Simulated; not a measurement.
**Bilayer T-MgBr2: surface electronic structure**

Wanted: the bands by layer, the work function or ionisation potential, and valence spectra of bilayer T-MgBr2.

Program: an electronic-structure code. Level of theory: DFT, PBEsol, plane-wave PAW, default files, scalar-relativistic. Results are calculated unless marked as measured.

## (1) The starting structure

The cell holds 6 atoms: 4 Br and 2 Mg. Cell: a = 3.810 Å, b = 3.810 Å, c = 24.390 Å, α = 90.0°, β = 90.0°, γ = 120.0°. It derives from MgBr2. How the cell was made: sheets cut from a layered crystal; 2 sheets; fields of 0 to 0.4 V/Å follow. Regions: L1, 1 atom (1 Br); L2, 1 atom (1 Mg); L3, 1 atom (1 Br); rest, 3 atoms (2 Br and 1 Mg). Vacuum lies along c.

## (2) Relaxing the atoms

Levels and vacuum steps follow bond lengths, so the atoms are relaxed first. A dispersion term is on, which sets the spacing of the sheets.

input.yaml

```yaml
crystal:
  lattice:
    - [3.81, 0.0, 0.0]
    - [-1.905, 3.299556788, 0.0]
    - [0.0, 0.0, 24.39]
  atoms:
    - { symbol: Br, position: [0.333333333, 0.666666667, 0.692496925] }
    - { symbol: Mg, position: [0.0, 0.0, 0.628331283] }
    - { symbol: Br, position: [0.666666667, 0.333333333, 0.564165642] }
    - { symbol: Br, position: [0.333333333, 0.666666667, 0.435834358] }
    - { symbol: Mg, position: [0.0, 0.0, 0.371668717] }
    - { symbol: Br, position: [0.666666667, 0.333333333, 0.307503075] }
kpoints:
  mp_grid: { grid: [6, 6, 1] }
scf:
  occupations: { method: fermi_dirac, width: 0.02 }
  n_extra_bands: 8
hamiltonian:
  xc: pbesol
  pseudopotentials: { kind: paw }
  dispersion: d3bj
output:
  forces: true
  write_potential: true
  volumetric_format: []
relax:
  f_tol: 0.03
  max_steps: 45
```

Started as:

```
$ dft run input.yaml --threads 4 --pin off --max-ram 11264MiB --backend cpu --events-out ev --progress --plain --runs-dir out
```

Numbers of over 12 decimals in the logs are rounded to 6 here.

Log:

```text
scf.n_extra_bands = 8 over 24 filled bands (N_el = 48.0): the run solves 32 bands
Engine: dft, aarch64-unknown-linux-gnu
Pseudopotentials: kind: paw
Pseudopotential: Br, paw, valence charge 7, recommended cutoff 420 eV (normal), Br.paw
Pseudopotential: Mg, paw, valence charge 10, recommended cutoff 420 eV (normal), Mg.paw
Functional definition: PBEsol
  exchange = pbesol_x
  correlation = pbesol_c
Crystal: 6 atoms, lattice volume = 306.614 Å³
Basis set: ecut = 420 eV, 5973 PW (Γ), exchange–correlation on 54×54×360 points (8 copies of the dense FFT grid, shifted against one another)
Bands: 32, of which v1, the nominal top of the filled ones, is band 24 counted from 1 (23 counted from 0)
Symmetry: 12 space group operations
Space group: P-3m1 (ITA 164), of the structure as read, at distance tolerance 6.7e-5 Å
k-points: 7 of 36
Non-local potential: Br, projectors of the file, l = 0: 2, l = 1: 2, l = 2: 2
Non-local potential: Mg, projectors of the file, l = 0: 3, l = 1: 2, l = 2: 1
PAW form: soft (Blöchl's): semilocal exchange-correlation on the pseudo side does not see the compensation charge
PAW frozen core: Br, regenerated for the run's functional, and the local potential with it (the file was generated under x = pbe(κ = 0.804, μ = 0.219515), c = pbe(β = 0.066725))
PAW frozen core: Mg, regenerated for the run's functional, and the local potential with it (the file was generated under x = pbe(κ = 0.804, μ = 0.219515), c = pbe(β = 0.066725))
PAW one-centre angular grid: Br, 110 points (default); XC on 64 Gauss nodes
PAW one-centre angular grid: Mg, 110 points (default); XC on 64 Gauss nodes
Initial density: superposition of atomic densities (neutral atoms: chi_scale 0, normalization atom), corrected by the library's trained network
Initial wavefunctions: pseudopotential atomic-orbital guess
Functional: x = pbesol(κ = 0.804, μ = 0.123457), c = pbesol(β = 0.046)
SCF iter   1: F=—  HF=-14780.092650 eV  |F-HF|=—  |Δ(HF+E_count)|=         —  Δρ=1.42e-3  dr2=6.59e-3  ethr=1.77e-3  ⟨swp⟩=13.9  Hψ=1490  notcnv=0
preconditioner: auto → Resta (q_TF=auto, 2.003 Å⁻¹)  ε∞=2.1  [insulator: Δε(μ)=4.398 eV  Ē_g=11.557 eV  σ=0.020 eV  W_gap=1.00  n_scr=44 (ndim 8)  ℏωp=12.0 eV  f_vac=0.480  D(μ)=0.00/eV (n_scr^D=0)  ε∞_Penn≈2.1  vacuum switching on, ρ_ref=9.7e-3 e/Å³]
SCF iter   2: F=—  HF=-14780.091495 eV  |F-HF|=—  |Δ(HF+E_count)|=   1.15e-3  Δρ=7.68e-4  dr2=2.90e-3  ethr=1.37e-5  ⟨swp⟩=3.0  Hψ=512  notcnv=0  defer=17
SCF iter   3: F=—  HF=-14780.091704 eV  |F-HF|=—  |Δ(HF+E_count)|=   2.09e-4  Δρ=3.78e-4  dr2=1.52e-3  ethr=6.04e-6  ⟨swp⟩=2.3  Hψ=352  notcnv=0  defer=17
SCF iter   4: F=—  HF=-14780.091299 eV  |F-HF|=—  |Δ(HF+E_count)|=   4.05e-4  Δρ=1.15e-4  dr2=7.11e-5  ethr=3.17e-6  ⟨swp⟩=2.0  Hψ=284  notcnv=0  defer=17
iter 5 did not close the SCF: its close was put off for the readings that it lacked (scf_convergence_deferred on its scf_iter line)
SCF iter   5: F=-14780.091294 eV  HF=-14780.091294 eV  |F-HF|=4.90e-7  |Δ(HF+E_count)|=   4.77e-6  Δρ=1.79e-5  dr2=1.55e-6  ethr=1.48e-7  ⟨swp⟩=2.0  Hψ=298  notcnv=0  defer=17
SCF iter   6: F=-14780.091295 eV  HF=-14780.091295 eV  |F-HF|=4.81e-8  |Δ(HF+E_count)|=   7.98e-7  Δρ=3.28e-6  dr2=3.79e-8  ethr=3.23e-9  ⟨swp⟩=9.1  Hψ=1710  notcnv=0
SCF 1 converged in 6 iterations: F = -14780.091295 eV  dr2 = 3.79e-8
  greatest PAW one-centre occupation: 1.000 electrons in one spin orbital (limit 2), on the Mg atom at site 4 (counted from 0), in its partial waves of l = 0
relax step   1: F+E_penalty+E_count = -14780.09129470 eV  Δ(F+E_penalty+E_count) = +0.000e0 eV  max|allowed force component| = 3.808e-1 eV/Å  Δτ_max = 0.0000 Å  (6 SCF iters, dr2 threshold 2.25e-5 eV, accepted)
Initial density: handed on by an earlier stage of this run
Initial wavefunctions: those handed on with the density
iter 1 solved again at ethr=1.40e-4 eV; its pass at ethr=3.10e-3 eV (dr2=6.72e-2 eV) is discarded
SCF iter   1: F=—  HF=-14780.126272 eV  |F-HF|=—  |Δ(HF+E_count)|=         —  Δρ=3.54e-3  dr2=8.16e-2  ethr=1.40e-4  ⟨swp⟩=2.0  Hψ=1007  notcnv=0  defer=22
eigensolver tolerance schedule calibrated: the retry pair's looser diagonalisation under-reported the residual by θ = 0.18 (0.13/decade); ethr = c·dr2/N_el runs at the constant in force after the calibration composes with the one it found (an armed cap, an earlier calibration), c = 5.8e-2
preconditioner: auto → Resta (q_TF=auto, 2.003 Å⁻¹)  ε∞=2.0  [insulator: Δε(μ)=4.772 eV  Ē_g=11.876 eV  σ=0.020 eV  W_gap=1.00  n_scr=44 (ndim 8)  ℏωp=12.0 eV  f_vac=0.497  D(μ)=0.00/eV (n_scr^D=0)  ε∞_Penn≈2.0  vacuum switching on, ρ_ref=1.0e-2 e/Å³]
SCF iter   2: F=—  HF=-14780.105787 eV  |F-HF|=—  |Δ(HF+E_count)|=   2.05e-2  Δρ=1.56e-3  dr2=7.40e-3  ethr=9.92e-5  ⟨swp⟩=3.1  Hψ=346  notcnv=0  defer=22
SCF iter   3: F=—  HF=-14780.104239 eV  |F-HF|=—  |Δ(HF+E_count)|=   1.55e-3  Δρ=5.74e-4  dr2=1.08e-3  ethr=9.00e-6  ⟨swp⟩=2.1  Hψ=353  notcnv=0  defer=22
SCF iter   4: F=—  HF=-14780.104186 eV  |F-HF|=—  |Δ(HF+E_count)|=   5.22e-5  Δρ=9.56e-5  dr2=8.26e-5  ethr=1.31e-6  ⟨swp⟩=2.0  Hψ=314  notcnv=0  defer=22
SCF iter   5: F=-14780.104177 eV  HF=-14780.104178 eV  |F-HF|=1.72e-6  |Δ(HF+E_count)|=   8.02e-6  Δρ=4.36e-5  dr2=8.80e-6  ethr=1.10e-8  ⟨swp⟩=12.9  Hψ=2162  notcnv=0
SCF 2 converged in 5 iterations: F = -14780.104177 eV  dr2 = 8.80e-6
relax step   2: F+E_penalty+E_count = -14780.10417670 eV  Δ(F+E_penalty+E_count) = -1.288e-2 eV  max|allowed force component| = 4.045e-1 eV/Å  Δτ_max = 0.1914 Å  (5 SCF iters, dr2 threshold 9.06e-6 eV, accepted)
SCF iter   1: F=—  HF=-14780.144686 eV  |F-HF|=—  |Δ(HF+E_count)|=         —  Δρ=3.36e-3  dr2=3.97e-2  ethr=1.79e-3  ⟨swp⟩=6.1  Hψ=814  notcnv=0  defer=5
preconditioner: auto → Resta (q_TF=auto, 2.003 Å⁻¹)  ε∞=2.0  [insulator: Δε(μ)=4.626 eV  Ē_g=11.780 eV  σ=0.020 eV  W_gap=1.00  n_scr=44 (ndim 8)  ℏωp=12.0 eV  f_vac=0.502  D(μ)=0.00/eV (n_scr^D=0)  ε∞_Penn≈2.0  vacuum switching on, ρ_ref=1.0e-2 e/Å³]
SCF iter   2: F=—  HF=-14780.141493 eV  |F-HF|=—  |Δ(HF+E_count)|=   3.19e-3  Δρ=1.68e-3  dr2=6.96e-3  ethr=8.28e-5  ⟨swp⟩=2.6  Hψ=399  notcnv=0  defer=21
SCF iter   3: F=—  HF=-14780.141939 eV  |F-HF|=—  |Δ(HF+E_count)|=   4.46e-4  Δρ=7.10e-4  dr2=1.53e-3  ethr=1.45e-5  ⟨swp⟩=2.7  Hψ=349  notcnv=0  defer=21
SCF iter   4: F=—  HF=-14780.142080 eV  |F-HF|=—  |Δ(HF+E_count)|=   1.40e-4  Δρ=9.30e-5  dr2=5.54e-5  ethr=3.19e-6  ⟨swp⟩=2.3  Hψ=303  notcnv=0  defer=21
SCF iter   5: F=-14780.142068 eV  HF=-14780.142068 eV  |F-HF|=4.95e-7  |Δ(HF+E_count)|=   1.13e-5  Δρ=4.01e-5  dr2=4.16e-6  ethr=2.13e-8  ⟨swp⟩=12.9  Hψ=2132  notcnv=0
SCF 3 converged in 5 iterations: F = -14780.142068 eV  dr2 = 4.16e-6
relax step   3: F+E_penalty+E_count = -14780.14206771 eV  Δ(F+E_penalty+E_count) = -3.789e-2 eV  max|allowed force component| = 6.803e-2 eV/Å  Δτ_max = 0.1707 Å  (5 SCF iters, dr2 threshold 1.02e-5 eV, accepted)
[...]
relax step   4: F+E_penalty+E_count = -14780.14690485 eV  Δ(F+E_penalty+E_count) = -4.837e-3 eV  max|allowed force component| = 1.711e-2 eV/Å  Δτ_max = 0.0425 Å  (6 SCF iters, accepted)
SCF iter   1: F=—  HF=-14780.148103 eV  |F-HF|=—  |Δ(HF+E_count)|=         —  Δρ=7.90e-4  dr2=1.79e-3  ethr=3.51e-5  ⟨swp⟩=6.1  Hψ=713  notcnv=0  defer=21
preconditioner: auto → Resta (q_TF=auto, 2.003 Å⁻¹)  ε∞=2.0  [insulator: Δε(μ)=4.645 eV  Ē_g=11.758 eV  σ=0.020 eV  W_gap=1.00  n_scr=44 (ndim 8)  ℏωp=12.0 eV  f_vac=0.495  D(μ)=0.00/eV (n_scr^D=0)  ε∞_Penn≈2.0  vacuum switching on, ρ_ref=1.0e-2 e/Å³]
SCF iter   2: F=—  HF=-14780.148059 eV  |F-HF|=—  |Δ(HF+E_count)|=   4.44e-5  Δρ=3.99e-4  dr2=3.91e-4  ethr=3.72e-6  ⟨swp⟩=2.1  Hψ=351  notcnv=0  defer=21
SCF iter   3: F=—  HF=-14780.148104 eV  |F-HF|=—  |Δ(HF+E_count)|=   4.50e-5  Δρ=1.40e-4  dr2=1.05e-4  ethr=8.15e-7  ⟨swp⟩=2.1  Hψ=263  notcnv=0  defer=21
SCF iter   4: F=—  HF=-14780.148101 eV  |F-HF|=—  |Δ(HF+E_count)|=   3.36e-6  Δρ=2.00e-5  dr2=5.91e-7  ethr=2.18e-7  ⟨swp⟩=2.4  Hψ=297  notcnv=0  defer=21
SCF iter   5: F=—  HF=-14780.148001 eV  |F-HF|=—  |Δ(HF+E_count)|=   9.93e-5  Δρ=6.36e-6  dr2=9.74e-8  ethr=2.08e-10  ⟨swp⟩=11.1  Hψ=1716  notcnv=0
SCF iter   6: F=-14780.148001 eV  HF=-14780.148001 eV  |F-HF|=1.78e-10  |Δ(HF+E_count)|=   3.30e-8  Δρ=8.39e-7  dr2=2.58e-9  ethr=2.03e-10  ⟨swp⟩=8.0  Hψ=1480  notcnv=0
SCF 5 converged in 6 iterations: F = -14780.148001 eV  dr2 = 2.58e-9
relax step   5: F+E_penalty+E_count = -14780.14800133 eV  Δ(F+E_penalty+E_count) = -1.096e-3 eV  max|allowed force component| = 9.256e-3 eV/Å  Δτ_max = 0.0328 Å  (6 SCF iters, accepted)
NSCF: frozen V_eff on 7 k-points
the band table was solved once a step of the walk had ended and its energy, with any forces and stress, was formed, with the checks that follow a solve (1446 applications of the Hamiltonian). They found nothing against the state; the energy, forces and stress were not computed again (output.eigenvalues in the input reference)
SCF converged after 6 iterations
Free energy (F): -14780.148001 eV
Harris-Foulkes:  -14780.148001 eV  (|F-HF|=1.78e-10)
Internal energy: -14780.148001 eV  (E = F + TS)
E sigma→0 (E₀):  -14780.148001 eV
Fermi energy:    0.111035 eV
--- Per-component energies (eV) ---
  E_band       = -1030.790292
  E_kinetic    = 688.993212
  E_local      = -23971.598874  (includes V_loc(G=0)·N_el)
  E_nonlocal   = 474.870699
  E_hartree    = 11185.711779
  E_xc         = -1105.834737
  E_vxc        = -492.775375  (∫ρ·V_xc dr)
  E_paw        = -9374.644248  (= ΣΔE_a)
  E_vpaw       = -101.704357  (= ΣTr[D̂ρ^β])
  E_aug_tail   = -0.000012  (compensation charges beyond the density's cutoff)
  E_ewald      = 7323.013695
  E_disp       = -1.146322  (pairwise vdW)
  E_core_change = 0.486806  (= ΣΔE_core)
  E_smearing   = -0.000000  (= −TS)
  E_closure    = -0.000000  (closes the sum)
  Σ components = -14780.148001   (vs F -14780.148001, Δ=0.00e0)
--- Forces (eV/Å), atoms counted from 1 ---
  atom   1  Br     0.00000000     0.00000000    -0.00472510
  atom   2  Mg     0.00000000    -0.00000000     0.00203838
  atom   3  Br     0.00000000    -0.00000000     0.00925631
  atom   4  Br     0.00000000     0.00000000    -0.00925631
  atom   5  Mg    -0.00000000     0.00000000    -0.00203838
  atom   6  Br     0.00000000    -0.00000000     0.00472510
  max |Σ_I F_I| component: 1.85e-17 eV/Å
--- Band table (eV; the first three rows and the last of 7) ---
  k-point 0: bands = [... 20 lower, -2.2821, -2.2821, -2.2224, -2.2224, 2.4211, 3.0506, 3.7362, 3.7384, ... 4 higher]
  k-point 1: bands = [... 20 lower, -2.7141, -2.3944, -2.2987, -2.2588, 3.4115, 3.7431, 4.5695, 4.6020, ... 4 higher]
  k-point 2: bands = [... 20 lower, -2.7483, -2.6429, -2.5362, -2.5063, 3.4931, 3.7361, 4.3280, 4.6489, ... 4 higher]
  k-point 6: bands = [... 20 lower, -3.1186, -3.1186, -2.7059, -2.7059, 3.8996, 4.4490, 5.5518, 5.5518, ... 4 higher]
--- Relaxed structure (5 steps of the walk, 5 accepted, 0 SCFs on fresh bases) ---
  F+E_penalty+E_count = -14780.14800133 eV   max|allowed force component| = 9.256e-3 eV/Å
  atoms:
    - { symbol: Br, position: [0.333333, 0.666667, 0.685047] }
    - { symbol: Mg, position: [-2.261179008577814e-18, 0, 0.623559] }
    - { symbol: Br, position: [0.666667, 0.333333, 0.562340] }
    - { symbol: Br, position: [0.333333, 0.666667, 0.437660] }
    - { symbol: Mg, position: [2.261179008577815e-18, 0, 0.376441] }
    - { symbol: Br, position: [0.666667, 0.333333, 0.314953] }
```

It took 6.1 s on 4 threads of Arm Neoverse V1, shared host; peak memory 0.6 GiB.

Relaxation path:

```csv
step,energy less that of the first step (eV),largest force component (eV/Å)
1,0.0000,0.3808
2,-0.0129,0.4045
3,-0.0508,0.0680
4,-0.0556,0.0171
5,-0.0567,0.0093
```

Forces are held to the 12 operations that the run works with; a distortion that breaks them can't arise in this run.

The atoms that moved most (Å):

```csv
atom,dx,dy,dz,length
Br1,0.000,0.000,-0.182,0.182
Br6,0.000,0.000,0.182,0.182
Mg2,0.000,0.000,-0.116,0.116
Mg5,0.000,0.000,0.116,0.116
Br4,0.000,0.000,0.045,0.045
Br3,0.000,0.000,-0.045,0.045
```

The relaxed structure:

```xyz
6
Lattice="3.8100 0.0000 0.0000 -1.9050 3.2996 0.0000 0.0000 0.0000 24.3900" Properties=species:S:1:pos:R:3
Br    0.0000    2.1997   16.7083
Mg    0.0000    0.0000   15.2086
Br    1.9050    1.0999   13.7155
Br    0.0000    2.1997   10.6745
Mg    0.0000    0.0000    9.1814
Br    1.9050    1.0999    7.6817
```

Numbers from this step:

```
free energy                                                         : -14780.1480 eV
Fermi energy                                                        : 0.1110 eV
symmetry operations                                                 : 12
gap on the k-mesh                                                   : 4.643 eV
ionisation potential, upper face                                    : 7.335 eV
upper vacuum level less the lowest empty level (Kohn–Sham affinity) : 2.692 eV
ionisation potential, lower face                                    : 7.335 eV
```

The relaxation ends 9.5 meV an atom lower, with a largest force component of 0.0093 eV/Å.

## (3) Layer-resolved bands, DOS and potential

The main run: bands along the zone's path, each state's share in the top and middle regions, the DOS and the planar potential.

input.yaml

```yaml
crystal:
  lattice:
    - [3.8099999998, 0.0, 0.0]
    - [-1.9049999999, 3.2995567882, 0.0]
    - [0.0, 0.0, 24.39]
  atoms:
    - { symbol: Br, position: [0.3333333333, 0.6666666667, 0.6850466618] }
    - { symbol: Mg, position: [0.0, 0.0, 0.6235589675] }
    - { symbol: Br, position: [0.6666666667, 0.3333333333, 0.5623396993] }
    - { symbol: Br, position: [0.3333333333, 0.6666666667, 0.4376603007] }
    - { symbol: Mg, position: [0.0, 0.0, 0.3764410325] }
    - { symbol: Br, position: [0.6666666667, 0.3333333333, 0.3149533382] }
kpoints:
  mp_grid: { grid: [12, 12, 1] }
scf:
  occupations: { method: fermi_dirac, width: 0.02 }
  n_extra_bands: 10
hamiltonian:
  xc: pbesol
  pseudopotentials: { kind: paw }
output:
  forces: true
  write_potential: true
  volumetric_format: []
  dos:
    projected: true
    de: 0.05
    e_range: [-30, 12]
    method: { smearing: { sigma: 0.12, scheme: gaussian } }
  eigenstates:
    kpoints:
      - [0.33333333, 0.33333333, 0.0]
      - [0.31666667, 0.31666667, 0.0]
      - [0.3, 0.3, 0.0]
      - [0.28333333, 0.28333333, 0.0]
      - [0.26666667, 0.26666667, 0.0]
      - [0.25, 0.25, 0.0]
      # [... 40 more points ...]
      - [0.36666667, 0.26666667, 0.0]
      - [0.35, 0.3, 0.0]
    e_range: [-8.0, 6.0]
    unfold:
      supercell_matrix: [[1, 0, 0], [0, 1, 0], [0, 0, 1]]
      layers:
        axis: 3
        edges: [0.150951, 0.407051, 0.407902, 0.592098, 0.592949, 0.849048]
```

Log:

```text
[...]
Crystal: 6 atoms, lattice volume = 306.614 Å³
Basis set: ecut = 420 eV, 5973 PW (Γ), exchange–correlation on 54×54×360 points (8 copies of the dense FFT grid, shifted against one another)
Bands: 34, of which v1, the nominal top of the filled ones, is band 24 counted from 1 (23 counted from 0)
Symmetry: 12 space group operations
[...]
k-points: 19 of 144
[...]
SCF iter   1: F=—  HF=-14779.002590 eV  |F-HF|=—  |Δ(HF+E_count)|=         —  Δρ=1.41e-3  dr2=6.20e-3  ethr=1.77e-3  ⟨swp⟩=12.0  Hψ=4240  notcnv=0  defer=3
[...]
SCF iter   7: F=-14779.002724 eV  HF=-14779.002724 eV  |F-HF|=1.45e-9  |Δ(HF+E_count)|=   1.70e-8  Δρ=1.86e-6  dr2=2.22e-8  ethr=2.08e-10  ⟨swp⟩=23.4  Hψ=5755  notcnv=0
SCF 1 converged in 7 iterations: F = -14779.002724 eV  dr2 = 2.22e-8
[...]
NSCF: frozen V_eff on 48 k-points
SCF converged after 7 iterations
Free energy (F): -14779.002724 eV
[...]
Internal energy: -14779.002724 eV  (E = F + TS)
E sigma→0 (E₀):  -14779.002724 eV
Fermi energy:    0.126350 eV
[...]
--- Forces (eV/Å), atoms counted from 1 ---
  atom   1  Br     0.00000000     0.00000000     0.04551018
  atom   2  Mg     0.00000000     0.00000000     0.04308897
  atom   3  Br    -0.00000000    -0.00000000     0.03403872
  atom   4  Br    -0.00000000     0.00000000    -0.03403872
  atom   5  Mg    -0.00000000    -0.00000000    -0.04308897
  atom   6  Br    -0.00000000    -0.00000000    -0.04551018
  max |Σ_I F_I| component: 3.70e-17 eV/Å
--- Band table (eV; the first three rows and the last of 19) ---
  k-point 0: bands = [... 20 lower, -2.2825, -2.2825, -2.2228, -2.2228, 2.4208, 3.0504, 3.7359, 3.7381, ... 6 higher]
  k-point 1: bands = [... 20 lower, -2.4548, -2.3100, -2.2386, -2.2258, 2.7370, 3.2890, 4.0319, 4.0372, ... 6 higher]
  k-point 2: bands = [... 20 lower, -2.7145, -2.3948, -2.2992, -2.2593, 3.4112, 3.7429, 4.5692, 4.6018, ... 6 higher]
  k-point 18: bands = [... 20 lower, -3.1190, -3.1190, -2.7063, -2.7063, 3.8994, 4.4488, 5.5515, 5.5515, ... 6 higher]
```

Run time: 11 s. Hardware: 4 threads; peak memory 0.72 GiB.

In the SCF lines HF is the Harris–Foulkes energy and dr2 the Hartree energy of the density residual, in eV; the loop may stop once dr2 is under the threshold and the program's other checks hold. Hψ counts applications of the Hamiltonian.

This step gave:

```
free energy                                    : -14779.0027 eV
Fermi energy                                   : 0.1263 eV
gap on the k-mesh                              : 4.644 eV
zero of energy                                 : valence-band maximum
share of occupied states in no projected shell : 0.0117 of the occupied states in the window
ionisation potential, upper face               : 7.336 eV
ionisation potential, lower face               : 7.336 eV
```

A(k,E), total over k along the path and E. Zero: valence-band maximum.

Ten even steps from '0' (0.05 eV⁻¹) to '9' (7.54 eV⁻¹), each cell a mean:
```
111223455332222332112223333111
111122222321112333322222221111
111111122123222223322111112211
000000001222222210012222221000
000000000011111000000000000000
000000000000100000000000000000
000000000000000000000000000000
000000000000000000000000000000
000000000000000000000000000000
000000000000000000000000000000
000000000000000000000000000000
000000000000000000000000000000
000001112345654332111000000000
333334567899999866665555543333
333455545543334555555556554433
234433343210001133333333444432
544433321000000012321111112445
654443322211111222333322233356
222221111111111111112333333322
000000000000000000000011100000
000000000000000000000000000000
000000000000000000000000000000
```
Columns: k along the path (Å⁻¹) from 0 to 2.60; rows upwards: E (eV) from -5.35 to 7.56.

A(k,E), top over k along the path and E. Zero: valence-band maximum.

Values in eV⁻¹, 12 rows by 16 columns, each cell a mean:
```
0.40 0.47 0.67 0.95 0.96 0.66 0.50 0.55 0.82 0.73 0.65 0.72 0.78 0.79 0.45 0.39
0.36 0.41 0.38 0.39 0.54 0.58 0.53 0.58 0.57 0.60 0.63 0.57 0.49 0.53 0.51 0.37
0.04 0.04 0.04 0.04 0.08 0.31 0.48 0.41 0.17 0.07 0.10 0.22 0.32 0.15 0.05 0.04
0.02 0.02 0.02 0.02 0.03 0.04 0.07 0.06 0.03 0.03 0.03 0.03 0.04 0.03 0.02 0.02
0.02 0.02 0.02 0.02 0.03 0.03 0.04 0.03 0.03 0.03 0.02 0.02 0.03 0.02 0.02 0.02
0.03 0.03 0.03 0.04 0.05 0.06 0.07 0.06 0.05 0.04 0.04 0.04 0.04 0.03 0.03 0.03
0.09 0.09 0.12 0.17 0.26 0.42 0.58 0.50 0.34 0.23 0.16 0.13 0.11 0.10 0.09 0.08
0.84 0.82 0.99 1.20 1.40 1.70 1.66 1.70 1.57 1.30 1.19 1.16 1.15 1.04 0.89 0.85
0.77 0.97 0.96 0.93 0.79 0.34 0.21 0.25 0.55 0.84 0.77 0.77 0.78 0.90 0.95 0.77
1.23 1.02 0.87 0.68 0.51 0.45 0.42 0.43 0.48 0.61 0.80 0.67 0.58 0.62 0.86 1.22
0.19 0.21 0.16 0.11 0.11 0.15 0.18 0.17 0.13 0.11 0.18 0.37 0.46 0.44 0.32 0.19
0.04 0.03 0.03 0.03 0.02 0.02 0.02 0.02 0.02 0.03 0.03 0.04 0.04 0.04 0.04 0.04
```
Columns: k along the path (Å⁻¹) from 0 to 2.60; rows upwards: E (eV) from -5.35 to 7.56.

(Part 1 of 3 ends here.)

[Logs are printed without paths, hosts, clocks, repeated set-up lines and the standing remarks that a program may print on its own settings, such as how far it seeks lower states.]

[Hosts, paths, dates, database ids (printed as entryN), source tags and the programs' standing remarks are cut or masked in the printed files.]

[Maps of the electrostatic potential energy from the program leave out the sawtooth potential of an applied field or a dipole correction, so their vacuum need not be flat; work functions include it.]
